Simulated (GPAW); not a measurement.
# ZnCl2: G0W0 with GPAW, start to end, part 2 of 2

Wanted: ground state, empty states, screening and self-energy for ZnCl2.

GPAW 26.7.0; LDA and many-body steps on it, plane waves. Known limits of the many-body steps: not at the basis limit; d shell near the gap, gap tends to lie low.

So far. Step 3 (Bands along the symmetry lines): The gap is 4.119 eV, as in the run before at this level. Step 4 (Empty states on the mesh, 10×10×1 mesh, 314 bands): On this mesh the gap is 4.119 eV.

The database entry behind the starting cell has ideal inner coordinates that were not refined, so it need not match the best structure at ambient conditions.

## 5. Screening and self-energy, 10×10×1 mesh, 141 bands, screening to 48 eV

G0W0 replaces the xc potential by the self-energy, built once from these orbitals. Only a window of levels is corrected, while the sums run over the empty bands that the input names.

This step: G0W0 on LDA, plane waves, PAW.

Contents of run.py:

```python
import json
import numpy as np
from gpaw.mpi import world
from gpaw.response.g0w0 import G0W0

gw = G0W0('full.gpw',
    filename='gw',
    kpts=[0, 1],
    bands=(11, 15),
    ecut=48,
    nbands=141,
    truncation='2D',
    integrate_gamma='sphere',
    q0_correction=True,
    frequencies={'type': 'nonlinear', 'domega0': 0.15, 'omega2': 15.0},
    eta=0.1,
    nblocksmax=True)
gw.calculate()
res = {mode: {k: v for k, v in r.items() if k != 'sigma_eskwn'}
       for mode, r in gw.all_results.items()}

if world.rank == 0:
    with open('result.json', 'w') as f:
        json.dump(res, f, default=lambda x: x.tolist())
```

Launch:

```console
mpirun -n 4 gpaw python run.py
```

Numbers of over 12 decimals in the logs are rounded to 6 here.

What it wrote:

```text
Using integrator: PointIntegrator
NonLinearFrequencyDescriptor(from 0.000 to 64.950 eV, 156 points)
Nonperiodic BCs:  [False False  True]
Using integrator: PointIntegrator
NonLinearFrequencyDescriptor(from 0.000 to 64.950 eV, 156 points)
Nonperiodic BCs:  [False False  True]
Applying analytical 2D correction to W:
    Evaluating Gamma point contribution to W on a 13x13x1 grid
  ___  _ _ _
 |   || | | |
 | | || | | |
 |__ ||_____|
 |___|

BZ k-points: Symmetries present (total): 8

  [... matrices ...]
100 k-points: 10 x 10 x 1 Monkhorst-Pack grid + [1/20,1/20,0.000000]
21 k-points in the irreducible part of the Brillouin zone
       k-points in crystal coordinates                weights
   0:     0.00000000    0.00000000    0.00000000          1/100
   1:     0.10000000    0.00000000    0.00000000          4/100
   2:     0.10000000    0.10000000    0.00000000          4/100
   3:     0.20000000    0.00000000    0.00000000          4/100
   4:     0.20000000    0.10000000    0.00000000          8/100
   5:     0.20000000    0.20000000    0.00000000          4/100
   6:     0.30000000    0.00000000    0.00000000          4/100
   7:     0.30000000    0.10000000    0.00000000          8/100
   8:     0.30000000    0.20000000    0.00000000          8/100
   9:     0.30000000    0.30000000    0.00000000          4/100
          ...
  20:     0.50000000    0.50000000    0.00000000          1/100

Distributing spins, k-points and bands (1 x 2 x 4) over 1 process
Number of blocks: 4

Quasi particle states:
k-points (IBZ indices): [0, 1]
Band range: (11, 15)
  [... matrices ...]
Computational parameters:
Plane wave cut-off: 48 eV
Number of bands: 141
Coulomb cutoff: 2D
Broadening: 0.1 eV

fxc modes: GW
Kernel: RPA
Using full-frequency real axis integration
Summing all q:

Calculating screened Coulomb potential
2D Coulomb truncation
NonLinearFrequencyDescriptor(from 0.000 to 64.950 eV, 156 points)
Removing empty qpoint cache files...

Calculating chi0 body with:
    Ground state adapter containing:
    Number of spins: 1
    Number of kpoints: 100
    Number of irreducible kpoints: 21
    Number of completely occupied states: 13
    Number of partially occupied states: 13
    Occupied states memory: 6.998291015625 M / cpu

    Linear response parametrization:
    q_c: [1.3877787807814457e-17, 1.3877787807814457e-17, 0.0]
    Number of frequency points: 156
    Planewave cutoff: 48.0
    Number of bands: 141
    Number of planewaves: 131
    Broadening (eta): 0.1
    comm.size: 4
    kncomm.size: 1
    blockcomm.size: 4

    Memory estimate of potentially large arrays:
        chi0_wGG: 10.212387 M / cpu
Integrating chi0 body.

Symmetries of q_c:
    Direct symmetries (Uq -> q): 8
    Indirect symmetries (TUq -> q): 8
In total 16 allowed symmetries.

  [... matrices ...]
21 groups of equivalent kpoints. 79.0% reduction.

Integral kind: spectral function
Integrating chi0 head and wings.

Symmetries of q_c:
    Direct symmetries (Uq -> q): 8
    Indirect symmetries (TUq -> q): 8
In total 16 allowed symmetries.

  [... matrices ...]
21 groups of equivalent kpoints. 79.0% reduction.

Integral kind: spectral function wings
1098.985654s |

Calculating chi0 body with:
    Ground state adapter containing:
    Number of spins: 1
    Number of kpoints: 100
    Number of irreducible kpoints: 21
    Number of completely occupied states: 13
    Number of partially occupied states: 13
[... the further q-points ...]

Results:
f:      Occupation numbers
eps:     KS-eigenvalues [eV]
vxc:     KS vxc [eV]
exx:     Exact exchange [eV]
sigma:   Self-energies [eV]
dsigma:  Self-energy derivatives
Z:       Renormalization factors
qp:      QP-energies [eV]

k-point 0 (0): (0.000, 0.000, 0.000)                GW
band       f     eps     vxc     exx   sigma  dsigma       Z      qp
                                                                   GW
  11   1.000  -4.823 -19.532 -24.039   2.489  -0.252   0.799  -6.434
  12   1.000  -4.823 -19.532 -24.039   2.489  -0.252   0.799  -6.434
  13   0.000  -0.703 -13.293  -8.584  -2.361  -0.177   0.850   1.292
  14   0.000   0.948 -10.699  -6.083  -2.523  -0.172   0.853   2.733

k-point 1 (1): (0.100, 0.000, 0.000)                GW
band       f     eps     vxc     exx   sigma  dsigma       Z      qp
                                                                   GW
  11   1.000  -4.969 -19.089 -23.635   2.491  -0.254   0.797  -6.608
  12   1.000  -4.822 -19.450 -23.954   2.491  -0.252   0.799  -6.430
  13   0.000  -0.492 -13.554  -8.767  -2.377  -0.182   0.846   1.547
  14   0.000   1.206 -10.852  -6.216  -2.533  -0.173   0.852   2.999
```

It took 9.1 min on 4 MPI ranks of Arm Neoverse V1, shared host; peak memory 3 GiB.

This step gave:

* G0W0 gap on the points computed: 7.723 eV
* least direct G0W0 gap on the computed points: 7.727 eV
* Z at the valence top: 0.7986
* Z at the conduction bottom: 0.8499
* starting gap on the mesh: 4.119 eV
* k of the valence top: 0.1, 0, 0
* k of the conduction bottom: 0, 0, 0

The gap on the mesh goes from 4.12 eV to 7.72 eV, a correction of +3.60 eV.

Limits: finite bands, cutoff and mesh; d shell near the gap, gap tends to lie low. v1 is the top filled band, c1 the lowest empty one. Levels before and after the correction, in eV, zero at the valence-band top of each column:

|  | conduction bottom | valence top |
| --- | --- | --- |
| Kohn-Sham | 4.12 | 0.00 |
| G0W0 | 7.72 | 0.00 |

|  | level | energy (eV) |
| --- | --- | --- |
| Kohn-Sham | Γ v2-v1 | -0.001 |
| Kohn-Sham | Γ c1 | 4.119 |
| Kohn-Sham | Γ c2 | 5.770 |
| Kohn-Sham | (0.1 0 0) v2 | -0.147 |
| Kohn-Sham | (0.1 0 0) v1 | 0.000 |
| Kohn-Sham | (0.1 0 0) c1 | 4.330 |
| Kohn-Sham | (0.1 0 0) c2 | 6.028 |
| G0W0 | Γ v2-v1 | -0.004 |
| G0W0 | Γ c1 | 7.723 |
| G0W0 | Γ c2 | 9.163 |
| G0W0 | (0.1 0 0) v2 | -0.178 |
| G0W0 | (0.1 0 0) v1 | 0.000 |
| G0W0 | (0.1 0 0) c1 | 7.977 |
| G0W0 | (0.1 0 0) c2 | 9.429 |

## 6. Where the time went

Times are wall times on 4 MPI ranks of Arm Neoverse V1, shared host, good to a factor of about two.

| step | time | share | memory (GiB) |
| --- | --- | --- | --- |
| ground state | 19 s | 1 % | 0.83 |
| bands along the symmetry lines | 37 s | 3 % | 0.97 |
| empty states on the mesh | 12 min | 53 % | 2.0 |
| screening and self-energy | 9.1 min | 42 % | 3.0 |

## 7. Outcome

| Item | Value |
| --- | --- |
| LDA gap | 4.12 eV, indirect (only 1 meV under the direct gap) |
| G0W0 gap on the mesh | 7.72 eV |
| GW settings | 10×10×1 mesh, 141 bands, screening to 48 eV, full frequency, Hilbert transform |
| known limits | not at the basis limit; d shell near the gap, gap tends to lie low |

What this shows: G0W0 moves the gap on the mesh from 4.12 eV to 7.72 eV (+3.60 eV), with Z of 0.80 and 0.85 at the edges. Only 2 of the mesh's irreducible points were corrected, so a valley elsewhere could overtake. Bands and cutoff are finite, so the gap is not at the basis limit. The miss can reach some tenths of an eV and take either sign; the mesh is an error of its own. These stock PAW sets were not made for GW. In the G0W0 run levels were corrected at 2 k points alone, so a gap called «on the mesh» is the least over those, and an edge elsewhere would be missed. A d shell, filled or nearly so, lies near the gap. One-shot GW converges very slowly in bands there, not always from below, and on a semilocal start the gap tends to come out low; starts rich in exact exchange can overshoot instead.

[Paths, hosts, dates, memory and timing lines, banners, echoed tables and standing remarks are left out of the program output.]

[Logs are printed without paths, hosts, clocks, repeated set-up lines and the standing remarks that a program may print on its own settings, such as how far it seeks lower states.]

[Runs of the session that timed out or met a known fault of the program may be left out.]

[Hosts, paths, dates, database ids (printed as entryN), source tags and the programs' standing remarks are cut or masked in the printed files.]
